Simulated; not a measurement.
# Charge state 0 of V_La in LaOF (R-3m), part 2 of 2

Aim: the structure, spin and electronic states of V_La in LaOF (R-3m) with charge 0. The model is a cell of 36 host atoms with 1 La taken out.

Plane-wave PAW DFT, PBEsol; relaxation and single points of a defect supercell.

So far: The starting structure; Relaxing the atoms, PBEsol.

## 2. Relaxing the atoms, PBEsol (continued)

Level of this step: plane-wave PAW DFT, PBEsol; relaxation of all atoms of a defect supercell.

Relaxation path:

```
step  energy less that of the first step (eV)  largest force component (eV/Å)
   1                                   0.0000                          1.7026
   2                                  -0.9975                          1.2078
   3                                  -1.3042                          0.3484
   4                                  -1.3855                          0.3979
   5                                  -1.3486                          0.3304
   6                                  -1.4373                          0.1103
   7                                  -1.4395                          0.1670
   8                                  -1.4439                          0.0390
   9                                  -1.4449                          0.0305
  10                                  -1.4438                          0.0646
  11                                  -1.4455                          0.0123
```

Relaxation steps 5, 10 were tried and not accepted.

The atoms that moved most (Å, from the sites as typed, ahead of the random displacement, the mean shift of all atoms taken out):

```
atom      dx      dy      dz  length
  O8   0.216  -0.159   0.070   0.277
 F34  -0.206   0.091  -0.078   0.238
 O14  -0.158  -0.092   0.137   0.228
 F16  -0.002  -0.219  -0.046   0.224
 F28   0.187   0.096  -0.054   0.217
 F11  -0.017   0.031  -0.179   0.182
 O26   0.002   0.113   0.104   0.154
La12  -0.014   0.047   0.084   0.097
```

The relaxed structure:

```xyz
35
Lattice="-4.0132 6.9511 0.0000 -12.0397 0.0000 0.0000 -2.0066 1.1585 6.6894" Properties=species:S:1:pos:R:3 pbc="T T T"
La   -2.0211    1.1580    1.5081
La   -6.0180    3.4733    5.1520
O    -4.0092    2.3080    5.8084
O    -4.0101    2.3486    0.8582
F    -2.0001    1.1406    4.1041
F    -5.9924    3.4591    2.5685
La   -6.0218    1.1848    1.5012
O    -7.8102    2.1577    5.8909
O    -8.0338    2.3611    0.9180
F    -5.9830    1.1261    4.0779
F   -10.0499    3.5058    2.4157
La  -10.0477    1.2045    1.5967
La  -14.0298    3.4753    5.1825
O   -12.1977    2.2247    5.9585
O   -12.0973    2.3292    0.8982
F   -10.0350    0.9385    4.0613
F   -14.0940    3.4419    2.5819
La   -4.0062    4.6482    1.5246
La   -8.0078    6.9014    5.1605
O    -5.9801    5.7973    5.8471
O    -6.0146    5.8007    0.8683
F    -3.9969    4.6500    4.1076
F    -8.0372    6.9906    2.5541
La   -8.0548    4.6413    1.5807
La  -12.0734    6.8973    5.1357
O   -10.0309    5.9052    5.9249
O   -10.0573    5.8343    0.8639
F    -7.8393    4.7298    4.0534
F   -12.0046    7.0040    2.5449
La  -12.0376    4.6286    1.5869
La  -16.0055    6.9678    5.1940
O   -14.0574    5.7628    5.8955
O   -14.0505    5.7988    0.9160
F   -12.2460    4.7241    4.0291
F   -16.0940    6.9510    2.5737
```

The largest force component ends at 0.0123 eV/Å, within the tolerance of 0.02 eV/Å. The energy fell by 1.45 eV, counted from the randomly displaced start.

Neighbours of the ideal centre at the end:

```csv
atom,distance (Å)
O9,2.425
O26,2.541
O14,2.618
O8,2.680
F11,2.767
F28,2.768
F16,2.774
F34,2.790
```

## 3. Single point

This run also reports how far each state near the gap is spread, and the spin density at the nuclei.

q0_M1.point/input.yaml

```yaml
crystal:
  checkpoint: "../q0_M1.relax.run"
  host: checkpoint
basis:
  ecutwfc: 420
  xc_grid: 2
hamiltonian:
  xc: pbesol
kpoints:
  mp_grid: { grid: [1, 1, 1], shift: [0.25, 0.25, 0.25] }
magnetization:
  spin_polarized: true
  initial_magnetization: 1
  spin_locking: { lock_magnetization: hard }
scf:
  occupations: { method: fermi_dirac, width: 0.01 }
  max_iter: 80
output:
  forces: true
  eigenvalues: true
  charged_corrections:
    epsilon: [3.78, 3.78, 3.47]
    static_epsilon: [15.02, 15.02, 13.46]
    defect_position: [0.370951, 0.580634, 0.774294]
  eigenstates: { localisation: true }
  populations: true
  efg: {}
checkpoint:
  read: "../q0_M1.relax.run"
  write: "../q0_M1.point.run"
  compress: false
  write_wavefunctions: false
  write_every: 100000
```

On the command line:

```sh
$ dft run input.yaml --threads 4 --pin off --max-ram 6594MiB --backend cpu --events-out ev --progress --plain --runs-dir out
```

Numbers of over 12 decimals in the logs are rounded to 6 here.

Output:

```text
[...]
crystal.checkpoint: the structure is that of <dir>, a `relax` run, at its step 11: its result, under pbesol at a charge of 0 e; 35 atoms read, 0 with a starting moment; crystal.structure_sha256 for this input is
La: projections on atomic orbitals take those of the free atom [Kr 4d10] 4f0 5s2 5p6 5d1 6s2, of charge +0.00 (hamiltonian.pseudopotentials.projection_atoms); the dataset's partial waves leave at most 1.9e-5 of an orbital's norm unspanned inside its sphere
La: output.efg is read without spin–orbit coupling, which moves field gradients at and beside such atoms by some per cent and up to a factor of two; PAW files take it under magnetization.noncollinear and magnetization.spin_orbit
[...]
Crystal: 35 atoms, lattice volume = 559.829 Å³
Basis set: ecut = 420 eV, 10937 PW (Γ), exchange–correlation on 108×162×96 points (8 copies of the dense FFT grid, shifted against one another)
Bands: 174, of which v1, the nominal top of the filled ones, is band 139 counted from 1 (138 counted from 0)
Symmetry: 1 space group operations
[...]
k-points: 1
[...]
Stability of the state it starts from, as read at its close in the collinear treatment: not read negative (Ritz values of 1 − χ₀K, real part plus size of imaginary part, from 0.40 to 0.60, by its mixing steps under no symmetry); [...]
Starting moments: Σ|m| = 1 μB on 35 of 35 sites; this step starts from the density that it was given
[...]
iter 1 solved again at ethr=1.10e-10 eV; its pass at ethr=3.10e-3 eV (dr2=3.03e-7 eV) is discarded
[...]
SCF iter   6: F=-84170.747536 eV  HF=-84170.747536 eV  |F-HF|=4.26e-9  |Δ(HF+E_count)|=   1.76e-9  Δρ=8.34e-7 (↑6.34e-7 ↓8.34e-7)  dr2=6.07e-9  dr2_m=1.42e-9  M=1.000 μB ∫|m|=2.437 μB  ethr=1.92e-12  ⟨swp⟩=3.0  Hψ=669  notcnv=0
SCF 1 converged in 6 iterations: F = -84170.747536 eV  dr2 = 6.07e-9
[...]
SCF converged after 6 iterations
[...]
Magnetization: 1.0000 μB (139.0000 up, 138.0000 down)
Absolute magnetization: 2.4565 μB (∫|ρ↑−ρ↓|, with the PAW one-centre terms)
[...]
Per-site moments (μB) at R_I (Å): [(-0.00063244, 0.976051), (-0.00109827, 0.966416), (-0.029740, 0.985547), [... 32 left out ...]
Free energy (F): -84170.747536 eV
[...]
Internal energy: -84170.747337 eV  (E = F + TS)
E sigma→0 (E₀):  -84170.747437 eV
Entropy (-TS):   -0.000198 eV (-0.006 meV/atom)
Fermi energy:    7.189802 (↑ 7.189179, ↓ 7.234443) eV
[...]
--- Forces (eV/Å), atoms counted from 1 ---
  atom   1  La     0.00257761     0.00740281    -0.00194901
  atom   2  La     0.00168917    -0.00474276    -0.00422628
  [... 4 atoms left out ...]
  atom   7  La    -0.00820380     0.00891016     0.00626300
  atom   8  O      0.00059866    -0.00956404    -0.00042652
  atom   9  O      0.00351887    -0.00310777     0.00099416
  [... 1 atom left out ...]
  atom  11  F     -0.00126709    -0.00042301    -0.00223356
  [... 2 atoms left out ...]
  atom  14  O     -0.00216461     0.00316972     0.00198928
  [... 1 atom left out ...]
  atom  16  F     -0.00026641    -0.00349789    -0.00485110
  [... 7 atoms left out ...]
  atom  24  La     0.00333159    -0.00367876     0.00668837
  [... 1 atom left out ...]
  atom  26  O      0.00264912     0.00209348    -0.00329489
  [... 1 atom left out ...]
  atom  28  F      0.00068385    -0.00066254    -0.00533701
  [... 5 atoms left out ...]
  atom  34  F      0.00363441     0.00298101    -0.00112328
  [... 1 atom left out ...]
  max |Σ_I F_I| component: 1.63e-5 eV/Å
--- PAW observables at the nuclei: V_zz in 10²¹ V/m², potentials from the cell's mean, atoms counted from 1 ---
  [... 12 lines on atoms farther from the defect left out ...]
  atom   7  La V_zz =    +3.818288   η = 0.8276   by run symmetry: allowed
            electrostatic potential = -9875.455866 V   contact ρ = 2244024.432210 e/Å³   contact ρ_s (e/Å³): all electrons +0.092283, valence +0.085835
  atom   8  O  V_zz =   +10.291009   η = 0.1425   by run symmetry: allowed
[...]
atom   9  O  V_zz =   +10.283937   η = 0.2145   by run symmetry: allowed
[...]
atom  11  F  V_zz =    -1.544129   η = 0.0792   by run symmetry: allowed
[...]
atom  14  O  V_zz =   +10.922269   η = 0.1496   by run symmetry: allowed
[...]
atom  16  F  V_zz =    -2.048293   η = 0.3162   by run symmetry: allowed
[...]
atom  24  La V_zz =    -5.358341   η = 0.8571   by run symmetry: allowed
[...]
atom  26  O  V_zz =   +13.545300   η = 0.1025   by run symmetry: allowed
[...]
atom  28  F  V_zz =    -1.964872   η = 0.2582   by run symmetry: allowed
[...]
atom  34  F  V_zz =    -2.038399   η = 0.3857   by run symmetry: allowed
[...]
--- Band table (eV) ---
[...]
--- Löwdin populations: 35 sites ---
  site symbol       q [e]    m [muB]
     0     La     10.0381    -0.0008
     1     La     10.0119     0.0081
  [... 4 atoms left out ...]
     6     La     10.0322     0.0151
     7      O      6.3949    -0.3787
     8      O      6.3981     0.4991
  [... 1 atom left out ...]
    10      F      7.3742     0.0004
  [... 2 atoms left out ...]
    13      O      6.3983     0.4060
  [... 1 atom left out ...]
    15      F      7.3941    -0.0008
  [... 7 atoms left out ...]
    23     La     10.0133    -0.0274
  [... 1 atom left out ...]
    25      O      6.3933     0.5062
  [... 1 atom left out ...]
    27      F      7.3953    -0.0011
  [... 5 atoms left out ...]
    33      F      7.3889     0.0014
  [... 1 atom left out ...]
  spilling = 0.002048 (of n_electrons = 277.000000)
```

It took 20 s on 4 threads of Arm Neoverse V1, shared host; peak memory 1.3 GiB; 74 s of CPU time.

In the SCF lines HF is the Harris–Foulkes energy and dr2 the Hartree energy of the density residual, in eV; the loop may stop once dr2 is under the threshold and the program's other checks hold. Hψ counts applications of the Hamiltonian.

From eigenstates.tsv, first k-point; energies on the run's zero. The participation number counts the atoms that a state is spread over, of 35; bands count from 0.

```
spin  band  energy (eV)  occupation  participation  largest share on  share
down   132        6.837        1.00           13.6               O20   0.15
down   133        6.894        1.00           14.6               O32   0.10
down   134        6.980        1.00           10.3               O14   0.21
down   135        7.028        1.00           10.1               O26   0.23
down   136        7.051        1.00           11.6               O26   0.15
down   137        7.102        1.00           10.3               O14   0.20
down   138        7.366        0.00            7.4               O14   0.31
down   139        7.477        0.00            3.6                O9   0.37
down   140       12.020        0.00           18.7              La18   0.08
down   141       12.159        0.00           16.7               La1   0.11
down   142       12.232        0.00           17.7              La18   0.13
  up   133        6.792        1.00           10.8               O33   0.15
  up   134        6.842        1.00           10.9               O21   0.17
  up   135        6.902        1.00           13.4                O3   0.13
  up   136        6.916        1.00           11.1                O8   0.22
  up   137        6.972        1.00           11.1                O8   0.21
  up   138        7.123        1.00            8.3                O8   0.28
  up   139        7.256        0.00            6.0                O8   0.36
  up   140       12.015        0.00           18.7              La18   0.08
  up   141       12.143        0.00           16.7               La1   0.11
  up   142       12.230        0.00           17.9              La18   0.12
  up   143       12.285        0.00           16.0               La1   0.13
```

Under PBEsol at one point at (¼, ¼, ¼), the highest filled state is spin up, spread over 8 of 35 atoms, and the lowest empty one, 0.13 eV above it, is spin up, spread over 6 of 35 atoms.

Löwdin populations of the atoms near the centre, and their excess over far atoms of the same element, which can also hold differences between inequivalent host sites (the log counts sites from 0):

```
atom  distance from the centre (Å)  electrons  excess
  O9                          2.43      6.398  -0.100
 O26                          2.54      6.393  -0.104
 O14                          2.62      6.398  -0.099
  O8                          2.68      6.395  -0.103
 F11                          2.77      7.374  -0.023
 F28                          2.77      7.395  -0.001
 F16                          2.77      7.394  -0.003
 F34                          2.79      7.389  -0.008
```

The largest moments in the atoms' spheres: O9 0.46, O26 0.45, O14 0.36, O8 -0.34, O27 -0.10, O33 0.06 μB.

From the caveats of place-levels on the PBEsol run of this state at one point at (¼, ¼, ¼), each cut to its opening words:

- charge 0 (1 μB): 4 of its atoms bear a moment where their sites in the host bear none, a quarter or more of an element's: the host was run without spin, so run it with spin

## 4. What came out

```
charge                                                                 : 0
total moment                                                           : 1.00 μB, locked in the input
energy over the lowest state of this charge, uncorrected               : 0.07 eV
energy gained in the first finished relaxation of this state as set up : 1.45 eV, from the randomly displaced start
largest displacement from the ideal sites                              : 0.28 Å
atoms nearest to the centre                                            : O 2.43, O 2.54, O 2.62, O 2.68, F 2.77, F 2.77, F 2.77, F 2.79 Å
highest filled state at the first k-point                              : spin up, spread over 8 of 35 atoms
lowest empty state at the first k-point                                : 0.13 eV above it, spin up, spread over 6 of 35 atoms
largest moment in an atom's sphere                                     : 0.46 μB on O9; 1 other comes within a tenth of that
```

**Reading.** With three holes on this vacancy, spin 3/2 (3 μB) is the likely ground state, so this state at a lower moment may be an excited one. place-levels (PBEsol) holds charge 0 at 3 μB (lowest) and 1 μB (0.07 eV over the lowest), and puts (+1/0) at 0.00 eV (with band filling) (no change of the lowest state) and (0/−1) at -0.04 eV (with band filling) (no change of the lowest state) above the valence top, with a gap of 4.21 eV. At charge 0 the cell relaxes by 1.45 eV from its start (a figure that depends in part on that start) in its first finished relaxation; after the last one (PBEsol) atoms stand up to 0.28 Å from the ideal sites; at the first k-point the highest filled state is spread over 8 of 35 atoms and the lowest empty one lies 0.13 eV above it. Another run of this charge, with another spin or start, lies 0.07 eV lower under PBEsol at one point at (¼, ¼, ¼), a margin that sampling or further relaxation can turn. The energy fell by 1.446 eV from the randomly displaced start; against the sites as typed, O8 ends farthest off, by 0.28 Å, once the mean shift is taken out. What this leaves open: one k-point off the zone centre stands for the whole zone; the images are only 7.1 Å apart; PBEsol makes the gap too small and tends to spread out bound carriers; spin–orbit coupling, which can matter with heavy atoms, is left out.

[Logs are printed without paths, hosts, clocks, repeated set-up lines and the standing remarks that a program may print on its own settings, such as how far it seeks lower states.]

[Hosts, paths, dates, database ids (printed as entryN), source tags and the programs' standing remarks are cut or masked in the printed files.]

[A defect's name tells the site on which it was built; relaxed atoms can leave that site.]

[For some hosts the program warned that the k-mesh of the response run may be too coarse for force constants and the static dielectric constant; such warnings are not shown here.]
